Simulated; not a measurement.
**Ca2MnReO6: which magnetic order is lowest**

Wanted: the moments of Ca2MnReO6 and the energy of each order that was tried.

Main program and level: unnamed code; PBEsol with U = 4 eV on Mn d and U = 1.5 eV on Re d; plane-wave spin-polarised DFT, collinear, default PAW files, self-consistent single point.

Experimental background.

For Ca2MnReO6, monoclinic double perovskite (polycrystalline, solid state reaction, 2 K), “Exotic Magnetism and Spin-Orbit Assisted Mott Insulating State in a 3d-5d Double Perovskite” (2018, arxiv:1802.02815) gives, by neutron powder diffraction: moment (total ordered Mn moment) 4.35 ± 0.07 μB [refined ordered moment; two possible magnetic structures give identical magnetic Bragg …].

This is a report of a sequence of runs, with most program output left out.

In doubt: warnings of the run leave room for a lower electronic state (step 2), so energies may not be the lowest and differences between runs may mislead.

## 1. The structure

Symmetry: P2_1/c, No. 14, monoclinic system. The conventional cell has a = 5.430 Å, b = 5.610 Å, c = 9.393 Å, α = 90.00°, β = 124.69°, γ = 90.00°. Nearest to Ca lie 8 O at 2.33 to 2.73 Å. Nearest to Mn lie 6 O at 2.05 to 2.16 Å. Re has 6 O at 1.90 to 1.97 Å nearest. Nearest to O lie 1 Re at 1.90 Å and 1 Mn at 2.16 Å and 3 Ca at 2.38 to 2.73 Å. O has 1 Re at 1.97 Å and 1 Mn at 2.08 Å and 3 Ca at 2.34 to 2.65 Å nearest. O has 1 Re at 1.96 Å and 1 Mn at 2.05 Å and 2 Ca at 2.33 to 2.38 Å nearest. Farther neighbours and most contacts between anions are not listed.

## 2. Run 1 (ferro ++++)

The density is converged from the given moments; the state reached depends on that start.

All moments start parallel, the simplest order.

Input file input.yaml:

```yaml
crystal:
  lattice:
    - [5.4297414462, 0.0, 0.0]
    - [0.0, 5.61002831, 0.0]
    - [-5.3455257911, 0.0, 7.7237807153]
  atoms:
    - { symbol: Ca, position: [0.26648607, 0.94274993, 0.75432795] }
    - { symbol: Ca, position: [0.26648607, 0.55725007, 0.25432795] }
    - { symbol: Ca, position: [0.73351393, 0.05725007, 0.24567205] }
    - { symbol: Ca, position: [0.73351393, 0.44274993, 0.74567205] }
    - { symbol: Mn, position: [0.5, 0.5, 0.0], spin: 4.5 }
    - { symbol: Mn, position: [0.5, 0.0, 0.5], spin: 4.5 }
    - { symbol: Re, position: [0.0, 0.5, 0.5], spin: 2.0 }
    - { symbol: Re, position: [0.0, 0.0, 0.0], spin: 2.0 }
    - { symbol: O, position: [0.22930739, 0.21795297, 0.55019313] }
    - { symbol: O, position: [0.22930739, 0.28204703, 0.05019313] }
    - { symbol: O, position: [0.77069261, 0.78204703, 0.44980687] }
    - { symbol: O, position: [0.77069261, 0.71795297, 0.94980687] }
    - { symbol: O, position: [0.34158529, 0.69325213, 0.54696204] }
    - { symbol: O, position: [0.34158529, 0.80674787, 0.04696204] }
    - { symbol: O, position: [0.65841471, 0.30674787, 0.45303796] }
    - { symbol: O, position: [0.65841471, 0.19325213, 0.95303796] }
    - { symbol: O, position: [0.15112991, 0.53103709, 0.74467193] }
    - { symbol: O, position: [0.15112991, 0.96896291, 0.24467193] }
    - { symbol: O, position: [0.84887009, 0.46896291, 0.25532807] }
    - { symbol: O, position: [0.84887009, 0.03103709, 0.75532807] }
magnetization:
  spin_polarized: true
kpoints:
  mp_grid: { grid: [6, 4, 4] }
hamiltonian:
  xc: pbesol
  hubbard:
    sites:
      - { species: Mn, l: d, u_eff: 4.0 }
      - { species: Re, l: d, u_eff: 1.5 }
    projectors: ortho-atomic
scf:
  occupations: { method: fermi_dirac, width: 0.05 }
checkpoint:
  write: ground.run
  compress: false
  write_wavefunctions: false
  write_every: 100000
```

Started as:

```bash
$ dft run input.yaml --threads 16 --pin off --max-ram 30720MiB --backend cpu --events-out ev --progress --plain --runs-dir out
```

Run time: 5.7 min. Hardware: 16 threads of Arm Neoverse V1, shared host; peak memory 8.3 GiB; 86 min of CPU time.

Site moment by atom:

```
atom  site moment (μB)
 Ca1              0.01
 Ca2              0.01
 Ca3              0.01
 Ca4              0.01
 Mn5              3.99
 Mn6              3.99
 Re7              0.54
 Re8              0.54
  O9              0.02
 O10              0.02
 O11              0.02
 O12              0.02
 O13              0.06
 O14              0.06
 O15              0.06
 O16              0.06
 O17              0.06
 O18              0.06
 O19              0.06
 O20              0.06
```

The run ends ferromagnetic, with moments up to 3.99 μB.

## 3. Run 2 (antiferro +−−+)

Now an order with opposed moments, at the same cutoff and smearing.

The shells start from the occupation matrices of the lowest run so far, in the hope that the orders share one orbital state.

input.yaml, as its differences from that of step 2:

```diff
@@ -11,4 +11,4 @@
     - { symbol: Mn, position: [0.5, 0.5, 0.0], spin: 4.5 }
-    - { symbol: Mn, position: [0.5, 0.0, 0.5], spin: 4.5 }
-    - { symbol: Re, position: [0.0, 0.5, 0.5], spin: 2.0 }
+    - { symbol: Mn, position: [0.5, 0.0, 0.5], spin: -4.5 }
+    - { symbol: Re, position: [0.0, 0.5, 0.5], spin: -2.0 }
     - { symbol: Re, position: [0.0, 0.0, 0.0], spin: 2.0 }
@@ -33,5 +33,64 @@
   hubbard:
+    occupation_matrices:
+      a4_more:
+        matrix:
+          - [0.9489, 0.0146, -0.001, -0.0022, -0.0094]
+          - [0.0146, 0.9898, 0.0008, 0.0014, 0.0033]
+          - [-0.001, 0.0008, 0.994, -0.0012, -0.0054]
+          - [-0.0022, 0.0014, -0.0012, 0.9932, -0.0053]
+          - [-0.0094, 0.0033, -0.0054, -0.0053, 0.9577]
+      a4_less:
+        matrix:
+          - [0.1157, -0.0302, 0.0092, 0.0065, 0.0061]
+          - [-0.0302, 0.0537, -0.0053, -0.0021, 0.0016]
+          - [0.0092, -0.0053, 0.0501, 0.0026, 0.0147]
+          - [0.0065, -0.0021, 0.0026, 0.0475, 0.0229]
+          - [0.0061, 0.0016, 0.0147, 0.0229, 0.1007]
+      a5_more:
+        matrix:
+          - [0.9489, 0.0146, 0.001, -0.0022, 0.0094]
+          - [0.0146, 0.9898, -0.0008, 0.0014, -0.0033]
+          - [0.001, -0.0008, 0.994, 0.0012, -0.0054]
+          - [-0.0022, 0.0014, 0.0012, 0.9932, 0.0053]
+          - [0.0094, -0.0033, -0.0054, 0.0053, 0.9577]
+      a5_less:
+        matrix:
+          - [0.1157, -0.0302, -0.0092, 0.0065, -0.0061]
+          - [-0.0302, 0.0537, 0.0053, -0.0021, -0.0016]
+          - [-0.0092, 0.0053, 0.0501, -0.0026, 0.0147]
+          - [0.0065, -0.0021, -0.0026, 0.0475, -0.0229]
+          - [-0.0061, -0.0016, 0.0147, -0.0229, 0.1007]
+      a6_more:
+        matrix:
+          - [0.4698, -0.0809, -0.0578, -0.0416, -0.0013]
+          - [-0.0809, 0.6922, 0.1544, 0.1039, 0.0097]
+          - [-0.0578, 0.1544, 0.6605, 0.1174, 0.0106]
+          - [-0.0416, 0.1039, 0.1174, 0.6121, -0.0092]
+          - [-0.0013, 0.0097, 0.0106, -0.0092, 0.4445]
+      a6_less:
+        matrix:
+          - [0.4126, 0.0125, 0.0023, 0.0069, 0.0015]
+          - [0.0125, 0.364, -0.0132, -0.008, 0.0017]
+          - [0.0023, -0.0132, 0.3738, -0.0001, -0.0114]
+          - [0.0069, -0.008, -0.0001, 0.3732, 0.0121]
+          - [0.0015, 0.0017, -0.0114, 0.0121, 0.4113]
+      a7_more:
+        matrix:
+          - [0.4698, -0.0809, 0.0578, -0.0416, 0.0013]
+          - [-0.0809, 0.6922, -0.1544, 0.1039, -0.0097]
+          - [0.0578, -0.1544, 0.6605, -0.1174, 0.0106]
+          - [-0.0416, 0.1039, -0.1174, 0.6121, 0.0092]
+          - [0.0013, -0.0097, 0.0106, 0.0092, 0.4445]
+      a7_less:
+        matrix:
+          - [0.4126, 0.0125, -0.0023, 0.0069, -0.0015]
+          - [0.0125, 0.364, 0.0132, -0.008, -0.0017]
+          - [-0.0023, 0.0132, 0.3738, 0.0001, -0.0114]
+          - [0.0069, -0.008, 0.0001, 0.3732, -0.0121]
+          - [-0.0015, -0.0017, -0.0114, -0.0121, 0.4113]
     sites:
-      - { species: Mn, l: d, u_eff: 4.0 }
-      - { species: Re, l: d, u_eff: 1.5 }
+      - { site: 4, l: d, u_eff: 4.0, starting_ns: [{ spin: up, occupation_matrix: a4_more }, { spin: down, occupation_matrix: a4_less }] }
+      - { site: 5, l: d, u_eff: 4.0, starting_ns: [{ spin: up, occupation_matrix: a5_less }, { spin: down, occupation_matrix: a5_more }] }
+      - { site: 6, l: d, u_eff: 1.5, starting_ns: [{ spin: up, occupation_matrix: a6_less }, { spin: down, occupation_matrix: a6_more }] }
+      - { site: 7, l: d, u_eff: 1.5, starting_ns: [{ spin: up, occupation_matrix: a7_more }, { spin: down, occupation_matrix: a7_less }] }
     projectors: ortho-atomic
@@ -39,2 +98,3 @@
   occupations: { method: fermi_dirac, width: 0.05 }
+  lower_state_search: "off"
 checkpoint:
```

Elapsed: 28 s, on 16 threads; peak memory 3.9 GiB; 6.8 min of CPU time.

Site moment by atom:

```csv
atom,site moment (μB)
Ca1,0.00
Ca2,0.00
Ca3,0.00
Ca4,0.00
Mn5,3.97
Mn6,-3.97
Re7,-0.43
Re8,0.43
O9,0.00
O10,0.00
O11,0.00
O12,0.00
O13,-0.07
O14,0.07
O15,-0.07
O16,0.07
O17,-0.04
O18,0.04
O19,-0.04
O20,0.04
```

The run ends antiferromagnetic, with moments up to 3.97 μB, 6.71 meV an atom below the first run in free energy.

## 4. Run 3 (antiferro +−+−)

A self-consistent run from these starting moments shows which magnetic state they lead to.

The shells start from the occupation matrices of the lowest run so far, in the hope that the orders share one orbital state.

Input file input.yaml:

```yaml
crystal:
  lattice:
    - [5.4297414462, 0.0, 0.0]
    - [0.0, 5.61002831, 0.0]
    - [-5.3455257911, 0.0, 7.7237807153]
  atoms:
    - { symbol: Ca, position: [0.26648607, 0.94274993, 0.75432795] }
    - { symbol: Ca, position: [0.26648607, 0.55725007, 0.25432795] }
    - { symbol: Ca, position: [0.73351393, 0.05725007, 0.24567205] }
    - { symbol: Ca, position: [0.73351393, 0.44274993, 0.74567205] }
    - { symbol: Mn, position: [0.5, 0.5, 0.0], spin: 4.5 }
    - { symbol: Mn, position: [0.5, 0.0, 0.5], spin: -4.5 }
    - { symbol: Re, position: [0.0, 0.5, 0.5], spin: 2.0 }
    - { symbol: Re, position: [0.0, 0.0, 0.0], spin: -2.0 }
    - { symbol: O, position: [0.22930739, 0.21795297, 0.55019313] }
    - { symbol: O, position: [0.22930739, 0.28204703, 0.05019313] }
    - { symbol: O, position: [0.77069261, 0.78204703, 0.44980687] }
    - { symbol: O, position: [0.77069261, 0.71795297, 0.94980687] }
    - { symbol: O, position: [0.34158529, 0.69325213, 0.54696204] }
    - { symbol: O, position: [0.34158529, 0.80674787, 0.04696204] }
    - { symbol: O, position: [0.65841471, 0.30674787, 0.45303796] }
    - { symbol: O, position: [0.65841471, 0.19325213, 0.95303796] }
    - { symbol: O, position: [0.15112991, 0.53103709, 0.74467193] }
    - { symbol: O, position: [0.15112991, 0.96896291, 0.24467193] }
    - { symbol: O, position: [0.84887009, 0.46896291, 0.25532807] }
    - { symbol: O, position: [0.84887009, 0.03103709, 0.75532807] }
magnetization:
  spin_polarized: true
kpoints:
  mp_grid: { grid: [6, 4, 4] }
hamiltonian:
  xc: pbesol
  hubbard:
    occupation_matrices:
      a4_more:
        matrix:
          - [0.9514, 0.011, -0.0047, 0.0011, -0.0043]
          - [0.011, 0.9899, -0.0008, 0.0017, 0.0036]
          - [-0.0047, -0.0008, 0.9913, 0.0002, -0.0038]
          - [0.0011, 0.0017, 0.0002, 0.9928, -0.0052]
          - [-0.0043, 0.0036, -0.0038, -0.0052, 0.9576]
      a4_less:
        matrix:
          - [0.1207, -0.0254, 0.0132, 0.0045, 0.0058]
          - [-0.0254, 0.0555, -0.0021, -0.0034, 0.001]
          - [0.0132, -0.0021, 0.0552, 0.0001, 0.0137]
          - [0.0045, -0.0034, 0.0001, 0.0485, 0.0231]
          - [0.0058, 0.001, 0.0137, 0.0231, 0.101]
      a5_more:
        matrix:
          - [0.9514, 0.011, 0.0047, 0.0011, 0.0043]
          - [0.011, 0.9899, 0.0008, 0.0017, -0.0036]
          - [0.0047, 0.0008, 0.9913, -0.0002, -0.0038]
          - [0.0011, 0.0017, -0.0002, 0.9928, 0.0052]
          - [0.0043, -0.0036, -0.0038, 0.0052, 0.9576]
      a5_less:
        matrix:
          - [0.1207, -0.0254, -0.0132, 0.0045, -0.0058]
          - [-0.0254, 0.0555, 0.0021, -0.0034, -0.001]
          - [-0.0132, 0.0021, 0.0552, -0.0001, 0.0137]
          - [0.0045, -0.0034, -0.0001, 0.0485, -0.0231]
          - [-0.0058, -0.001, 0.0137, -0.0231, 0.101]
      a6_more:
        matrix:
          - [0.4723, -0.1016, -0.0695, -0.0557, -0.0005]
          - [-0.1016, 0.6998, 0.1892, 0.1285, 0.0118]
          - [-0.0695, 0.1892, 0.6006, 0.0938, 0.0029]
          - [-0.0557, 0.1285, 0.0938, 0.5736, -0.0006]
          - [-0.0005, 0.0118, 0.0029, -0.0006, 0.437]
      a6_less:
        matrix:
          - [0.4199, 0.0089, 0.0075, 0.0117, 0.0017]
          - [0.0089, 0.4102, -0.0318, -0.0027, -0.0067]
          - [0.0075, -0.0318, 0.4041, 0.0056, -0.0052]
          - [0.0117, -0.0027, 0.0056, 0.3884, 0.0089]
          - [0.0017, -0.0067, -0.0052, 0.0089, 0.4164]
      a7_more:
        matrix:
          - [0.4723, -0.1016, 0.0695, -0.0557, 0.0005]
          - [-0.1016, 0.6998, -0.1892, 0.1285, -0.0118]
          - [0.0695, -0.1892, 0.6006, -0.0938, 0.0029]
          - [-0.0557, 0.1285, -0.0938, 0.5736, 0.0006]
          - [0.0005, -0.0118, 0.0029, 0.0006, 0.437]
      a7_less:
        matrix:
          - [0.4199, 0.0089, -0.0075, 0.0117, -0.0017]
          - [0.0089, 0.4102, 0.0318, -0.0027, 0.0067]
          - [-0.0075, 0.0318, 0.4041, -0.0056, -0.0052]
          - [0.0117, -0.0027, -0.0056, 0.3884, -0.0089]
          - [-0.0017, 0.0067, -0.0052, -0.0089, 0.4164]
    sites:
      - { site: 4, l: d, u_eff: 4.0, starting_ns: [{ spin: up, occupation_matrix: a4_more }, { spin: down, occupation_matrix: a4_less }] }
      - { site: 5, l: d, u_eff: 4.0, starting_ns: [{ spin: up, occupation_matrix: a5_less }, { spin: down, occupation_matrix: a5_more }] }
      - { site: 6, l: d, u_eff: 1.5, starting_ns: [{ spin: up, occupation_matrix: a6_more }, { spin: down, occupation_matrix: a6_less }] }
      - { site: 7, l: d, u_eff: 1.5, starting_ns: [{ spin: up, occupation_matrix: a7_less }, { spin: down, occupation_matrix: a7_more }] }
    projectors: ortho-atomic
scf:
  occupations: { method: fermi_dirac, width: 0.05 }
  lower_state_search: "off"
checkpoint:
  write: ground.run
  compress: false
  write_wavefunctions: false
  write_every: 100000
```

Wall time 31 s (16 threads); peak memory 3.9 GiB; 7.3 min of CPU time.

Site moment by atom:

```csv
atom,site moment (μB)
Ca1,0.00
Ca2,0.00
Ca3,0.00
Ca4,0.00
Mn5,3.98
Mn6,-3.98
Re7,0.38
Re8,-0.38
O9,-0.02
O10,0.02
O11,-0.02
O12,0.02
O13,0.03
O14,-0.03
O15,0.03
O16,-0.03
O17,0.04
O18,-0.04
O19,0.04
O20,-0.04
```

The run ends antiferromagnetic, with moments up to 3.98 μB, 4.18 meV an atom below the first run in free energy.

## 5. Order 4, typed as ferri +++−

The shells start from the occupation matrices of the lowest run so far, in the hope that the orders share one orbital state.

input.yaml, as its differences from that of step 4:

```diff
@@ -11,3 +11,3 @@
     - { symbol: Mn, position: [0.5, 0.5, 0.0], spin: 4.5 }
-    - { symbol: Mn, position: [0.5, 0.0, 0.5], spin: -4.5 }
+    - { symbol: Mn, position: [0.5, 0.0, 0.5], spin: 4.5 }
     - { symbol: Re, position: [0.0, 0.5, 0.5], spin: 2.0 }
@@ -92,3 +92,3 @@
       - { site: 4, l: d, u_eff: 4.0, starting_ns: [{ spin: up, occupation_matrix: a4_more }, { spin: down, occupation_matrix: a4_less }] }
-      - { site: 5, l: d, u_eff: 4.0, starting_ns: [{ spin: up, occupation_matrix: a5_less }, { spin: down, occupation_matrix: a5_more }] }
+      - { site: 5, l: d, u_eff: 4.0, starting_ns: [{ spin: up, occupation_matrix: a5_more }, { spin: down, occupation_matrix: a5_less }] }
       - { site: 6, l: d, u_eff: 1.5, starting_ns: [{ spin: up, occupation_matrix: a6_more }, { spin: down, occupation_matrix: a6_less }] }
```

The job ended after 26 s (16 threads; peak memory 3.9 GiB).

The run ends ferrimagnetic, with moments up to 3.98 μB, 4.28 meV an atom below the first run in free energy.

## 6. Order 5, typed as ferri +−++

The shells start from the occupation matrices of the lowest run so far, in the hope that the orders share one orbital state.

input.yaml, as its differences from that of step 5:

```diff
@@ -11,5 +11,5 @@
     - { symbol: Mn, position: [0.5, 0.5, 0.0], spin: 4.5 }
-    - { symbol: Mn, position: [0.5, 0.0, 0.5], spin: 4.5 }
+    - { symbol: Mn, position: [0.5, 0.0, 0.5], spin: -4.5 }
     - { symbol: Re, position: [0.0, 0.5, 0.5], spin: 2.0 }
-    - { symbol: Re, position: [0.0, 0.0, 0.0], spin: -2.0 }
+    - { symbol: Re, position: [0.0, 0.0, 0.0], spin: 2.0 }
     - { symbol: O, position: [0.22930739, 0.21795297, 0.55019313] }
@@ -92,5 +92,5 @@
       - { site: 4, l: d, u_eff: 4.0, starting_ns: [{ spin: up, occupation_matrix: a4_more }, { spin: down, occupation_matrix: a4_less }] }
-      - { site: 5, l: d, u_eff: 4.0, starting_ns: [{ spin: up, occupation_matrix: a5_more }, { spin: down, occupation_matrix: a5_less }] }
+      - { site: 5, l: d, u_eff: 4.0, starting_ns: [{ spin: up, occupation_matrix: a5_less }, { spin: down, occupation_matrix: a5_more }] }
       - { site: 6, l: d, u_eff: 1.5, starting_ns: [{ spin: up, occupation_matrix: a6_more }, { spin: down, occupation_matrix: a6_less }] }
-      - { site: 7, l: d, u_eff: 1.5, starting_ns: [{ spin: up, occupation_matrix: a7_less }, { spin: down, occupation_matrix: a7_more }] }
+      - { site: 7, l: d, u_eff: 1.5, starting_ns: [{ spin: up, occupation_matrix: a7_more }, { spin: down, occupation_matrix: a7_less }] }
     projectors: ortho-atomic
```

It took 30 s on 16 threads; peak memory 4 GiB; 7.6 min of CPU time.

The run ends ferrimagnetic, with moments up to 3.98 μB, 6.14 meV an atom below the first run in free energy.

[end of part 1 of 2]

[Logs and program files are shortened in this print: banners, set-up blocks, solver, clock and traceback lines can be left out without a mark of their own.]

[Logs are printed without paths, hosts, clocks, repeated set-up lines and the standing remarks that a program may print on its own settings, such as how far it seeks lower states.]

[Hosts, paths, dates, database ids (printed as entryN), source tags and the programs' standing remarks are cut or masked in the printed files.]

[Where a cell is said to come from a database of computed structures, the database is the Materials Project.]
